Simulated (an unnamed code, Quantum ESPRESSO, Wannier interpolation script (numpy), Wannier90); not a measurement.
# NbRe in the unnamed code and in Quantum ESPRESSO with Wannier90, part 2 of 2

Aim: run one cell of NbRe through two programs and see how far the Hall conductivities agree.

unnamed code, and Quantum ESPRESSO with Wannier90; PBE, plane waves, spinors with spin–orbit coupling; Wannier interpolation.

So far. Step 4 (Sums over the zone): On the meshes from coarse to fine the spin Hall component z:xy at 300 K reads -239, -231 and -223 (hbar/e) S/cm. The last step changes it by about 3 %, in the same direction as the step before and not much less, so it is still drifting. Step 5 (Self-consistent run, Quantum ESPRESSO): The run, held to time reversal, converged; its Fermi energy lies at 21.28 eV on this program's zero.

**9. Sums over the zone**

Level of this step: Wannier interpolation of PBE plane-wave DFT on spinors with spin-orbit coupling, PseudoDojo norm-conserving fully relativistic potentials; rigid bands, intrinsic parts (Wannier interpolation script (numpy)).

The same sums are made on Wannier90's model.

A script takes Wannier90's subspace and gauge as they are, with no iterations of its own, and reads the exact spin matrices. Pairs of states closer than 0.02 eV are damped in the spin and orbital sums (the key broadening serves the optics alone). Meshes are rounded to multiples of the Wannier mesh, and the results are averaged over the point group, which imposes its zeros and equalities. The key l_leaves_out drops the listed p shells from the orbital operator. 

Contents of berry.in:

```
seed = w
model = wannier90
reduce_mesh = true
fermi_energy = 21.27891
temperature = 300
threads = 2
electrons = 12
meshes = 20 20 12  40 40 24  60 60 36
outer_window = 12.55 61.81
frozen_window = 12.55 24.28
l_leaves_out = 2 5  # p shells of the metals
broadening = 0.05
```

The run is started by

```sh
python berry.py berry.in
```

Log:

```text
Wannier interpolation of Berry-phase quantities

 bands 74, functions 36, k-points 75 (5 5 3), neighbours 8
 states in the outer window: 68 to 72; frozen: 16 to 20
 subspace: Omega_I = 33.1315 A^2 [...]; least singular value of the projections 3.99e-02; [...]; share on the trial orbitals 0.9682
 total spread 56.1692 A^2
   n      centre (A)                     spread (A^2)
   1    0.0000    0.0000    0.0000     2.3008
   2    0.0000    0.0000    0.0000     2.3008
   3    0.0000    0.0000    0.0000     2.3217
   4    0.0000    0.0000    0.0000     2.3217
   5    0.0000    0.0000    0.0000     2.3089
   6    0.0000    0.0000    0.0000     2.3089
[...]
sums are averaged over 16 operations of the point group (8 with time reversal)
 Fermi level of the model for 12 electrons at 300 K: 21.3431 eV (+64 meV from the typed one)
 model ready after 7 s

 anomalous Hall conductivity at the Fermi level (S/cm)
   mesh            T = 0: yz          zx          xy    |  T: yz          zx          xy       seconds   points summed
   20   20   12          0.0         0.0         0.0  |         0.0         0.0         0.0       5.8      4800
   40   40   24          0.0         0.0         0.0  |         0.0         0.0         0.0       9.4      7875
   60   60   36          0.0         0.0         0.0  |         0.0         0.0         0.0      26.7     22575
 mesh 20 20 12: spin Hall z:xy x:yz y:zx    -233.0    -403.0    -275.5; orbital    4368.4    3693.7    5191.2; Nernst   0.000   0.000   0.000
 mesh 40 40 24: spin Hall z:xy x:yz y:zx    -223.7    -392.4    -285.9; orbital    4369.3    3692.7    5236.2; Nernst   0.000   0.000   0.000
 mesh 60 60 36: spin Hall z:xy x:yz y:zx    -217.5    -389.7    -286.6; orbital    4359.9    3691.8    5240.3; Nernst   0.000   0.000   0.000
 largest part removed by the averaging on the shifted mesh 20 20 12 (noise of model and mesh): ahc 0, shc 14, ohc 46

 at the Fermi level, T = 300 K: states below 12.001, density of states 1.131 /eV a cell
[...]
plasma energies xx yy zz (eV):    6.715    7.106    7.021
[...]
spin Hall conductivity ((hbar/e) S/cm); rows current, columns field
   x         0.0        0.0        0.0
             0.0        0.0     -389.7
             0.0      356.0        0.0
   y         0.0        0.0      365.3
             0.0        0.0        0.0
          -286.6        0.0        0.0
   z         0.0     -217.5        0.0
           275.7        0.0        0.0
             0.0        0.0        0.0
 orbital (atom-centred) Hall conductivity ((hbar/e) S/cm); rows current, columns field
   x         0.0        0.0        0.0
             0.0        0.0     3691.8
             0.0    -5054.5        0.0
   y         0.0        0.0    -4663.9
             0.0        0.0        0.0
          5240.3        0.0        0.0
   z         0.0     4359.9        0.0
         -4611.6        0.0        0.0
             0.0        0.0        0.0
[...]
done after 49 s
```

The job ended after 49 s (2 threads of Arm Neoverse V2, shared host; peak memory 0.4 GiB).

Counting electrons on the dense mesh moves the Fermi energy by +64 meV from the typed one; the mesh and smearing of the self-consistent run and the miss of the model all enter. All sums of the script use the moved value.

The model follows the run's bands within 1.5 eV of the Fermi energy to 31 meV r.m.s. and 146 meV at worst, inside the 50 and 400 meV that were set as limits.

On the meshes from coarse to fine the spin Hall component z:xy at 300 K reads -233, -224 and -218 (hbar/e) S/cm. The last step changes it by about 3 %, in the same direction as the step before and not much less, so it is still drifting.

**10. Side by side**

Potentials: norm-conserving in the unnamed code, norm-conserving in Quantum ESPRESSO (the same PseudoDojo files). Cutoffs 890 and 952.4 eV, self-consistent meshes 8×8×5 and 8×8×5, smearing 0.05 and 0.05 eV.

| quantity | unnamed code | Quantum ESPRESSO |
| --- | --- | --- |
| spin Hall conductivity ((hbar/e) S/cm) | -223 | -218 |
| miss along the path near the Fermi energy, r.m.s. (eV) | 0.03274 | 0.0314 |

The runs together, line y:zx. Table of spin Hall conductivity, y:zx by shift of the Fermi energy, zero at the neutral filling; values in (hbar/e) S/cm:

| shift of the Fermi energy (eV) | unnamed code | Quantum ESPRESSO |
| --- | --- | --- |
| -1.50 | -224 | -281 |
| -1.40 | -484 | -526 |
| -1.35 | -545 | -556 |
| -1.25 | -531 | -531 |
| -1.20 | -520 | -535 |
| -1.10 | -620 | -646 |
| -1.00 | -747 | -741 |
| -0.95 | -775 | -759 |
| -0.85 | -789 | -801 |
| -0.75 | -725 | -709 |
| -0.70 | -622 | -545 |
| -0.60 | -442 | -354 |
| -0.55 | -377 | -276 |
| -0.45 | -274 | -204 |
| -0.35 | -301 | -260 |
| -0.30 | -315 | -281 |
| -0.20 | -313 | -291 |
| -0.10 | -311 | -294 |
| -0.05 | -307 | -290 |
| 0.00 | -303 | -287 |
| 0.05 | -299 | -285 |
| 0.10 | -302 | -291 |
| 0.20 | -321 | -313 |
| 0.30 | -357 | -343 |
| 0.35 | -368 | -345 |
| 0.45 | -314 | -276 |
| 0.55 | -235 | -203 |
| 0.60 | -203 | -171 |
| 0.70 | -139 | -112 |
| 0.75 | -111 | -88.5 |
| 0.85 | -58.5 | -34.8 |
| 0.95 | 9.5 | 39.4 |
| 1.00 | 53.3 | 91.1 |
| 1.10 | 194 | 269 |
| 1.20 | 420 | 476 |
| 1.25 | 504 | 531 |
| 1.35 | 552 | 507 |
| 1.40 | 520 | 488 |
| 1.50 | 487 | 490 |

**11. Size in conductance quanta**

The volume an atom is 16.33 Å³, and its cube root, d = 2.54 Å, serves as a length scale. One conductance quantum over that length gives (e²/h)/d = 3.874×10⁻⁵ S / 2.54×10⁻⁸ cm = 1525 S/cm. The computed -218 (ħ/e) × S/cm is -0.14 of that. For a sample with a resistivity of 50 μΩ cm (σ = 2×10⁴ S/cm, a value assumed for the example) the spin Hall angle, θ = (2e/ħ) σ_s/σ, would be 2 × -218/20000 = -2.2 %; authors who leave out the factor 2 quote half of that.

**12. Results**

```yaml
spin_hall_conductivity_dft: -223 (hbar/e) S/cm
spin_hall_conductivity_quantum_espresso: -218 (hbar/e) S/cm
```

In words: The spin Hall conductivities, -223 and -218, differ by 2.2 % of the larger, which lies inside the last mesh step of the sums (7.7), so no difference between the programs is shown. Along the transition series the intrinsic spin Hall conductivity tends to be negative up to about seven s and d electrons an atom and positive beyond, following the sign of L·S. This crystal has 6, and its sign follows the trend. Over the scan the two curves (y:zx) lie furthest apart at a shift of -0.55 eV (-377 against -276), which is 13 % of the larger curve's peak. Both models are summed by one script on like meshes, so this tests the states and the Wannier functions, not the sum. The spin operators differ too: projected for the unnamed code, exact for Quantum ESPRESSO. postw90, at 0 K, on coarse meshes and at the typed Fermi energy (-64 meV from the one used above), gives a spin Hall component z:xy of -269 on 15×15×9; sums at 0 K on such meshes scatter, so these are rough checks. The orbital Hall values in the logs, 4162 and 4360, use the same shells but different trial orbitals. Only the intrinsic part is computed; wherever there are carriers, scattering adds side-jump and skew parts of either sign. The cell comes from a database of computed structures and need not be a phase that has been made.

[Logs and program files are shortened in this print: banners, set-up blocks, solver, clock and traceback lines can be left out without a mark of their own.]

[Logs are printed without paths, hosts, clocks, repeated set-up lines and the standing remarks that a program may print on its own settings, such as how far it seeks lower states.]

[Hosts, paths, dates, database ids (printed as entryN), source tags and the programs' standing remarks are cut or masked in the printed files.]

[Where a cell is said to come from a database of computed structures, the database is the Materials Project.]

[Lattice constants of own cells that a recipe calls measured were typed without a cited source.]

[This study's Quantum ESPRESSO runs used version 7.5.]
